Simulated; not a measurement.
**GaAs: the band gap under zero-point and thermal motion**

Aim: by how much do lattice vibrations shift the gap of GaAs at 0 K and on heating? The cell was relaxed beforehand at this level; its volume lies 2.7 % under that of the starting entry.

Method: DFT LDA, scalar-relativistic, plane waves, PAW.

Experimental background.

For GaAs, zincblende (commercial semi-insulating (001) wafer, relaxed), “Investigation of Radiation Effect on Structural and Optical Properties of GaAs under High-Energy Electron Irradiation” (2022, pmc:9457441) gives, by high-resolution XRD, reciprocal space mapping: lattice constant a (cubic a from (004) reciprocal space maps; peak position was aligned …) 5.653 Å [Peak position aligned to 66.049 deg for all samples, so the value is effectively fixed by …].

For GaAs, zincblende (semi-insulating GaAs(001) reference substrate, 300 K), “Evidence of valence band perturbations in GaAsN/GaAs(001): A combined variable-angle spectroscopic ellipsometry and modulated photoreflectance investigation” (2008, arxiv:0805.2212) gives, by modulated photoreflectance, low-field lineshape fit: band gap (direct gap E0 at Gamma from PR) 1.418 ± 0.005 eV.

## (1) The starting structure

It takes space group F-43m (No. 216, cubic). The conventional cell has a = 5.603 Å, b = 5.603 Å, c = 5.603 Å, α = 90.00°, β = 90.00°, γ = 90.00°. Ga has 4 As at 2.43 Å nearest. Nearest to As lie 4 Ga at 2.43 Å. Farther neighbours are not listed.

## (2) Tighter thresholds

The runs that follow take small differences, which need a base closer to rest than an ordinary relaxation gives.

The input, input.yaml:

```yaml
crystal:
  lattice:
    - [0.0, 2.8014017753, 2.8014017753]
    - [2.8014017753, 0.0, 2.8014017753]
    - [2.8014017753, 2.8014017753, 0.0]
  atoms:
    - { symbol: Ga, position: [0.0, 0.0, 0.0] }
    - { symbol: As, position: [0.75, 0.75, 0.75] }
kpoints:
  mp_grid: { grid: [12, 12, 12] }
hamiltonian:
  xc: lda
scf:
  occupations: { method: fixed }
output:
  forces: true
  stress: true
  eigenvalues: true
relax:
  adjacent_minimum: "off"
  f_tol: 0.001
  max_steps: 60
  cell: { stress_tol: 0.01 }
```

The run is started by

```console
$ dft run input.yaml --threads 16 --pin off --max-ram 61440MiB --backend cuda --events-out ev --progress --plain --runs-dir out
```

Numbers of over 12 decimals in the logs are rounded to 6 here.

The program printed:

```text
Engine: dft, aarch64-unknown-linux-gnu
Pseudopotentials: kind: paw
Pseudopotential: Ga, paw, valence charge 13, recommended cutoff 420 eV (normal), Ga.paw
Pseudopotential: As, paw, valence charge 15, recommended cutoff 420 eV (normal), As.paw
Functional definition: SPW92
  exchange = slater_x
  correlation = pw_c
device memory: the entry about to start is reckoned to put 1.9 GiB on a device that reports 182.5 GiB free
GPU FFT provider: cuFFT
GPU libraries: cuBLAS 13.8.1, cuFFT 12.4.0, cuSOLVER 12.3.2
GPU matrix products: emulated (plane waves: as basis.precision tells), large ones in fixed point in workspaces of 1.00 GiB
Crystal: 2 atoms, lattice volume = 43.970 Å³
Basis set: ecut = 420 eV, 869 PW (Γ)
Bands: 18, of which v1, the nominal top of the filled ones, is band 14 counted from 1 (13 counted from 0)
Symmetry: 24 space group operations
Space group: F-43m (ITA 216), of the structure as read, at distance tolerance 3.5e-5 Å
k-points: 72 of 1728 (time reversal used)
Non-local potential: Ga, projectors of the file, l = 0: 2, l = 1: 2, l = 2: 3, l = 3: 1
Non-local potential: As, projectors of the file, l = 0: 2, l = 1: 2, l = 2: 3, l = 3: 1
PAW form: soft (Blöchl's): semilocal exchange-correlation on the pseudo side does not see the compensation charge
PAW frozen core: Ga, regenerated for the run's functional, and the local potential with it (the file was generated under x = pbe(κ = 0.804, μ = 0.219515), c = pbe(β = 0.066725))
PAW frozen core: As, regenerated for the run's functional, and the local potential with it (the file was generated under x = pbe(κ = 0.804, μ = 0.219515), c = pbe(β = 0.066725))
PAW one-centre angular grid: Ga, 590 points (default); XC on 64 Gauss nodes
PAW one-centre angular grid: As, 590 points (default); XC on 64 Gauss nodes
Initial density: superposition of atomic densities (neutral atoms: chi_scale 0, normalization atom), corrected by the library's trained network
Initial wavefunctions: pseudopotential atomic-orbital guess
GPU buffer pool allocated for 19683 grid points (all kernels)
GPU transforms: local potential and band sums: pruned to the plane-wave sphere, on 25×27×27
Functional: x = slater, c = lda
SCF iter   1: F=—  HF=-8481.300218 eV  |F-HF|=—  |Δ(HF+E_count)|=         —  Δρ=5.42e-3  dr2=7.70e-3  ethr=1.77e-3  ⟨swp⟩=4.6  Hψ=5794  notcnv=0  defer=117
preconditioner: auto → none  [insulator: Δε(μ)=0.462 eV  Ē_g=15.598 eV  n_scr=14 (ndim 8)  ℏωp=23.8 eV  f_vac=0.078  ε∞_Penn≈3.3]
SCF iter   2: F=—  HF=-8481.297570 eV  |F-HF|=—  |Δ(HF+E_count)|=   2.65e-3  Δρ=2.34e-3  dr2=9.52e-4  ethr=2.75e-5  ⟨swp⟩=3.0  Hψ=2990  notcnv=0  defer=136
SCF iter   3: F=—  HF=-8481.297519 eV  |F-HF|=—  |Δ(HF+E_count)|=   5.13e-5  Δρ=7.07e-4  dr2=1.15e-4  ethr=3.40e-6  ⟨swp⟩=2.0  Hψ=1439  notcnv=0  defer=137
SCF iter   4: F=—  HF=-8481.297530 eV  |F-HF|=—  |Δ(HF+E_count)|=   1.12e-5  Δρ=1.50e-4  dr2=7.59e-6  ethr=4.10e-7  ⟨swp⟩=2.8  Hψ=2337  notcnv=0  defer=112
SCF iter   5: F=—  HF=-8481.297563 eV  |F-HF|=—  |Δ(HF+E_count)|=   3.31e-5  Δρ=1.97e-5  dr2=1.05e-7  ethr=2.71e-8  ⟨swp⟩=2.0  Hψ=1955  notcnv=0
SCF iter   6: F=-8481.297563 eV  HF=-8481.297563 eV  |F-HF|=2.65e-8  |Δ(HF+E_count)|=   3.25e-8  Δρ=6.66e-6  dr2=1.19e-8  ethr=3.57e-10  ⟨swp⟩=6.0  Hψ=6253  notcnv=0
SCF 1 converged in 6 iterations: F = -8481.297563 eV  dr2 = 1.19e-8
  greatest PAW one-centre occupation: 0.999 electrons in one spin orbital (limit 2), on the As atom at site 1 (counted from 0), in its partial waves of l = 2
relax step   1: F+E_penalty+E_count = -8481.29756292 eV  Δ(F+E_penalty+E_count) = +0.000e0 eV  max|allowed force component| = 1.203e-16 eV/Å  Δτ_max = 0.0000 Å  P = +0.017 GPa  Ω = 43.970 Å³  (6 SCF iters, dr2 threshold 1.00e-7 eV, accepted)
device memory: the entry about to start is reckoned to put 1.9 GiB on a device that reports 182.5 GiB free
GPU FFT provider: cuFFT
GPU libraries: cuBLAS 13.8.1, cuFFT 12.4.0, cuSOLVER 12.3.2
GPU matrix products: emulated (plane waves: as basis.precision tells), large ones in fixed point in workspaces of 1.00 GiB
Crystal: 2 atoms, lattice volume = 43.978 Å³
Initial density: handed on by an earlier stage of this run
Initial wavefunctions: those handed on with the density
GPU buffer pool allocated for 19683 grid points (all kernels)
GPU transforms: local potential and band sums: pruned to the plane-wave sphere, on 25×27×27
iter 1 solved again at ethr=2.00e-10 eV; its pass at ethr=3.10e-3 eV (dr2=5.60e-8 eV) is discarded
SCF iter   1: F=—  HF=-8481.297562 eV  |F-HF|=—  |Δ(HF+E_count)|=         —  Δρ=9.19e-6  dr2=5.62e-8  ethr=2.00e-10  ⟨swp⟩=2.0  Hψ=6488  notcnv=0
preconditioner: auto → none  [insulator: Δε(μ)=0.487 eV  Ē_g=15.593 eV  n_scr=14 (ndim 8)  ℏωp=23.8 eV  f_vac=0.068  ε∞_Penn≈3.3]
SCF iter   2: F=—  HF=-8481.297562 eV  |F-HF|=—  |Δ(HF+E_count)|=   2.35e-8  Δρ=4.20e-6  dr2=7.16e-9  ethr=2.00e-10  ⟨swp⟩=2.0  Hψ=2304  notcnv=0
SCF iter   3: F=—  HF=-8481.297562 eV  |F-HF|=—  |Δ(HF+E_count)|=  3.71e-10  Δρ=1.89e-6  dr2=1.31e-9  ethr=2.56e-11  ⟨swp⟩=2.6  Hψ=2108  notcnv=0
SCF iter   4: F=-8481.297562 eV  HF=-8481.297562 eV  |F-HF|=6.00e-11  |Δ(HF+E_count)|=  3.46e-10  Δρ=3.20e-7  dr2=3.76e-11  ethr=2.68e-12  ⟨swp⟩=4.7  Hψ=5111  notcnv=0
SCF 2 converged in 4 iterations: F = -8481.297562 eV  dr2 = 3.76e-11
relax step   2: F+E_penalty+E_count = -8481.29756191 eV  Δ(F+E_penalty+E_count) = +1.016e-6 eV  max|allowed force component| = 5.609e-17 eV/Å  Δτ_max = 0.0000 Å  P = +0.003 GPa  Ω = 43.978 Å³  energy of the carried Pulay correction = -1.562e-6 eV  (4 SCF iters, dr2 threshold 7.49e-10 eV, accepted)
device memory: the entry about to start is reckoned to put 1.9 GiB on a device that reports 182.5 GiB free
GPU FFT provider: cuFFT
GPU libraries: cuBLAS 13.8.1, cuFFT 12.4.0, cuSOLVER 12.3.2
GPU matrix products: emulated (plane waves: as basis.precision tells), large ones in fixed point in workspaces of 1.00 GiB
Initial wavefunctions: pseudopotential atomic-orbital guess (no wavefunctions were taken with the density)
GPU buffer pool allocated for 19683 grid points (all kernels)
GPU transforms: local potential and band sums: pruned to the plane-wave sphere, on 25×27×27
iter 1 solved again at ethr=1.70e-7 eV; its pass at ethr=3.10e-3 eV (dr2=4.77e-5 eV) is discarded
SCF iter   1: F=—  HF=-8481.297478 eV  |F-HF|=—  |Δ(HF+E_count)|=         —  Δρ=5.41e-7  dr2=5.25e-11  ethr=1.70e-7  ⟨swp⟩=2.0  Hψ=8627  notcnv=0  defer=133
eigensolver tolerance schedule: the retry pair's looser diagonalisation over-reported the residual by 907400.11 of it (diagonalisation noise at an unbounded share of the residual, at the tolerance the schedule requests for it); recorded, not acted on — ethr = c·dr2/N_el stays at c = 1.0e-1
SCF iter   2: F=—  HF=-8481.297562 eV  |F-HF|=—  |Δ(HF+E_count)|=   8.40e-5  Δρ=3.56e-7  dr2=2.92e-11  ethr=1.88e-13 (applied; sched 1.00e-12)  ⟨swp⟩=3.4  Hψ=3408  notcnv=0  defer=18
SCF iter   3: F=—  HF=-8481.297562 eV  |F-HF|=—  |Δ(HF+E_count)|=  8.91e-11  Δρ=2.44e-7  dr2=1.29e-11  ethr=1.04e-13 (applied; sched 1.00e-12)  ⟨swp⟩=2.0  Hψ=2304  notcnv=0  defer=18
SCF iter   4: F=—  HF=-8481.297562 eV  |F-HF|=—  |Δ(HF+E_count)|=  2.55e-11  Δρ=6.46e-8  dr2=1.02e-12  ethr=4.61e-14 (applied; sched 1.00e-12)  ⟨swp⟩=2.0  Hψ=2225  notcnv=0  defer=18
SCF iter   5: F=-8481.297562 eV  HF=-8481.297562 eV  |F-HF|=0.00e0  |Δ(HF+E_count)|=  5.46e-12  Δρ=3.66e-8  dr2=2.71e-13  ethr=1.00e-12  ⟨swp⟩=7.1  Hψ=6361  notcnv=0
SCF 3 converged in 5 iterations: F = -8481.297562 eV  dr2 = 2.71e-13
relax step   3: F+E_penalty+E_count = -8481.29756191 eV  Δ(F+E_penalty+E_count) = -1.219e-10 eV  max|allowed force component| = 3.527e-17 eV/Å  Δτ_max = 0.0000 Å  P = +0.004 GPa  Ω = 43.978 Å³  stress off target by 3.51e-3 GPa  SCF on the basis re-selected at this cell (its energy is not comparable with the rows above)  (5 SCF iters)
basis re-selected at this cell: Δ(F+E_penalty+E_count) = -1.219e-10 eV, ΔP = +0.000 GPa vs the last step (what re-selecting the basis moved, of the pressure what is left beyond the Pulay correction that the steps carried, after the strain that the cell walked since its last selection, with what the two solves' SCF thresholds leave and, on support functions, any second-order correction that the steps lacked; it is no  [...]
SCF converged after 5 iterations
Free energy (F): -8481.297562 eV
Harris-Foulkes:  -8481.297562 eV  (|F-HF|=0.00e0)
Internal energy: -8481.297562 eV  (E = F + TS)
E sigma→0 (E₀):  -8481.297562 eV
Fermi energy:    8.239658 eV
--- Per-component energies (eV) ---
  E_band       = -314.994894
  E_kinetic    = 220.941236
  E_local      = -3887.562137  (includes V_loc(G=0)·N_el)
  E_nonlocal   = -238.592383
  E_hartree    = 1958.146630
  E_xc         = -148.330548
  E_vxc        = -138.917127  (∫ρ·V_xc dr)
  E_paw        = -3666.629645  (= ΣΔE_a)
  E_vpaw       = -187.157606  (= ΣTr[D̂ρ^β])
  E_aug_tail   = -0.000107  (compensation charges beyond the density's cutoff)
  E_ewald      = -2723.074319
  E_core_change = 3.803710  (= ΣΔE_core)
  E_smearing   = -0.000000  (= −TS)
  E_closure    = 0.000000  (closes the sum)
  Σ components = -8481.297562   (vs F -8481.297562, Δ=0.00e0)
--- Forces (eV/Å), atoms counted from 1 ---
  atom   1  Ga    -0.00000000     0.00000000     0.00000000
  atom   2  As     0.00000000     0.00000000    -0.00000000
  max |Σ_I F_I| component: 5.90e-17 eV/Å
--- Stress (GPa, compression-positive) ---
        0.003512       0.000000       0.000000
        0.000000       0.003512       0.000000
        0.000000       0.000000       0.003512
  P = ⅓ Tr σ = 0.0035 GPa (0.035 kbar)
--- Band table (eV; the first three rows and the last of 72) ---
  k-point 0: bands = [... 10 lower, -4.7391, 8.2397, 8.2397, 8.2397, 8.7268, 11.9351, 11.9351, 11.9351]
  k-point 1: bands = [... 10 lower, -4.6541, 6.9865, 8.1203, 8.1203, 9.5858, 12.0890, 12.1103, 12.1103]
  k-point 2: bands = [... 10 lower, -4.4066, 5.4511, 7.8415, 7.8415, 9.8356, 12.4995, 12.4995, 12.9000]
  k-point 71: bands = [... 10 lower, -2.0646, 1.4382, 4.5566, 4.7474, 12.8932, 12.9016, 13.6284, 14.2086]
--- Relaxed structure (2 steps of the walk, 2 accepted, 1 SCFs on fresh bases) ---
  F+E_penalty+E_count = -8481.29756191 eV   max|allowed force component| = 3.527e-17 eV/Å   (the final SCF, on the basis selected at the relaxed cell)
  cell:  # Å, volume = 43.9782 Å³
    - [0, 2.801576, 2.801576]
    - [2.801576, 0, 2.801576]
    - [2.801576, 2.801576, 0]
  atoms:
    - { symbol: Ga, position: [0, 0, 0] }
    - { symbol: As, position: [0.750000, 0.750000, 0.750000] }
```

Elapsed: 2.8 s, on 1 × NVIDIA GB200 with 16 threads of Arm Neoverse V2, shared host; peak memory 1 GiB; 4.6 s of CPU time.

Little changed from the start: no atom moved by 0.005 Å and no cell edge by 0.1 %.

This step gave:

```yaml
free_energy: -8481.2976 eV
pressure: 0.003512 GPa
energy_per_atom: -4240.6488 eV
volume_per_atom: 21.99 Å³
vbm_k: 0, 0, 0
cbm_k: 0, 0, 0
gap_on_the_ground_state_mesh: 0.4872 eV
direct_gap_on_the_ground_state_mesh: 0.4872 eV
```

## (3) Effective masses

Central differences along 13 directions give the curvature at each extremum. Two step lengths are used, which the caption names.

The input, input.yaml:

```yaml
crystal:
  lattice:
    - [0.0, 2.8015756274, 2.8015756274]
    - [2.8015756274, 0.0, 2.8015756274]
    - [2.8015756274, 2.8015756274, 0.0]
  atoms:
    - { symbol: Ga, position: [0.0, 0.0, 0.0] }
    - { symbol: As, position: [0.75, 0.75, 0.75] }
kpoints:
  mp_grid: { grid: [12, 12, 12] }
hamiltonian:
  xc: lda
scf:
  occupations: { method: gaussian, width: 0.01 }
  n_extra_bands: 8
output:
  eigenvalues: true
  eigenstates:
    kpoints:
      - [0.0, 0.0, 0.0]
      - [0.0, 0.003567077, 0.003567077]
      - [0.003567077, 0.0, 0.003567077]
      - [0.003567077, 0.003567077, 0.0]
      - [0.002522304, 0.002522304, 0.005044608]
      - [-0.002522304, 0.002522304, 0.0]
      - [0.002522304, 0.005044608, 0.002522304]
      - [-0.002522304, 0.0, 0.002522304]
      [... 204 more points cut here ...]
checkpoint:
  read: start.run
  write: ck
  compress: false
  write_wavefunctions: false
  write_every: 100000
```

The program printed:

```text
[...]
GPU FFT provider: cuFFT
GPU libraries: cuBLAS 13.8.1, cuFFT 12.4.0, cuSOLVER 12.3.2
[...]
Crystal: 2 atoms, lattice volume = 43.978 Å³
Basis set: ecut = 420 eV, 869 PW (Γ)
Bands: 22, of which v1, the nominal top of the filled ones, is band 14 counted from 1 (13 counted from 0)
Symmetry: 24 space group operations
[...]
k-points: 72 of 1728 (time reversal used)
[...]
GPU buffer pool allocated for 19683 grid points (all kernels)
[...]
SCF iter   3: F=-8481.297562 eV  HF=-8481.297562 eV  |F-HF|=7.46e-11  |Δ(HF+E_count)|=  1.56e-10  Δρ=5.02e-7  dr2=6.23e-11  ethr=1.00e-12  ⟨swp⟩=1.0  Hψ=4455  notcnv=0
SCF 1 converged in 3 iterations: F = -8481.297562 eV  dr2 = 6.23e-11
[...]
NSCF: frozen V_eff on 212 k-points, pencils in batches of 32, up to order 104
SCF converged after 3 iterations
Free energy (F): -8481.297562 eV
[...]
Internal energy: -8481.297562 eV  (E = F + TS)
E sigma→0 (E₀):  -8481.297562 eV
Fermi energy:    8.483360 eV
[...]
--- Band table (eV; the first three rows and the last of 72) ---
  k-point 0: bands = [... 10 lower, -4.7391, 8.2397, 8.2397, 8.2397, 8.7268, 11.9351, 11.9351, 11.9351, ... 4 higher]
  k-point 1: bands = [... 10 lower, -4.6541, 6.9865, 8.1203, 8.1203, 9.5858, 12.0890, 12.1103, 12.1103, ... 4 higher]
  k-point 2: bands = [... 10 lower, -4.4066, 5.4511, 7.8415, 7.8415, 9.8356, 12.4995, 12.4995, 12.9000, ... 4 higher]
  k-point 71: bands = [... 10 lower, -2.0646, 1.4382, 4.5566, 4.7474, 12.8932, 12.9016, 13.6284, 14.2086, ... 4 higher]
```

It took 1.6 s on 1 × NVIDIA GB200 with 16 threads; peak memory 1 GiB.

Reading the cycles: dr2 is the Hartree energy of the density residual (eV), the measure of convergence; HF is the Harris–Foulkes estimate of the energy, which meets the free energy F at convergence.

This step gave:

```
gap                             : 0.4872 eV
least direct gap at the extrema : 0.4872 eV
```

Principal masses from central differences at 0.008 and 0.03 1/Å; none where several bands meet, where no mass tensor could be fitted or where the gap at the point is too small for a parabola. Band extrema:

```csv
band,point,k1,k2,k3,valleys in the zone,degeneracy,E - E_VBM (eV),direct gap there (eV),m1 (m_e),m2 (m_e),m3 (m_e),DOS mass of one valley (m_e),conductivity mass (m_e),non-parabolicity (1/eV)
conduction,"(0,0,0)",0,0,0,1,1,0.4872,0.4872,0.0282,0.0282,0.0282,0.0282,0.0282,2
conduction,"(0,0,-0.5)",0,0,-0.5,4,1,0.9237,2.109,0.0985,0.0985,1.73,0.256,0.144,0.46
conduction,"(0,0.43,0.43)",0,0.4313,0.4313,6,1,1.266,3.964,0.213,0.213,1.18,0.376,0.292,-
valence,"(0,0,0)",0,0,0,1,3,0,0.4872,-,-,-,-,-,-
```

Cartesian directions of the cell. Directional masses, by row:

```csv
band,point,branch from the edge,offset from the edge (eV),m along 100 (m_e),m along 010 (m_e),m along 001 (m_e),m along 110 (m_e),m along 101 (m_e),m along 011 (m_e),m along 111 (m_e)
conduction,"(0,0,0)",1,0,0.0282,0.0282,0.0282,0.0282,0.0282,0.0282,0.0283
conduction,"(0,0,-0.5)",1,0,0.144,0.144,0.144,0.265,0.0985,0.0985,0.11
conduction,"(0,0.43,0.43)",1,0,1.17,0.213,0.213,0.36,0.36,0.213,0.293
valence,"(0,0,0)",1,0,0.331,0.331,0.331,2.4,2.4,2.4,0.781
valence,"(0,0,0)",2,0,0.331,0.331,0.331,0.331,0.331,0.331,0.781
valence,"(0,0,0)",3,0,0.0281,0.0281,0.0281,0.0262,0.0262,0.0262,0.0257
```

The refined gap is 0.487 eV, within a few meV of the value on the ground-state mesh. The valence top is threefold here, which spin–orbit coupling would split.

(Part 1 of 5 ends here.)

[Launcher and loader lines and one remark on files are left out of these logs.]

[Logs are printed without paths, hosts, clocks, repeated set-up lines and the standing remarks that a program may print on its own settings, such as how far it seeks lower states.]

[Hosts, paths, dates, database ids (printed as entryN), source tags and the programs' standing remarks are cut or masked in the printed files.]
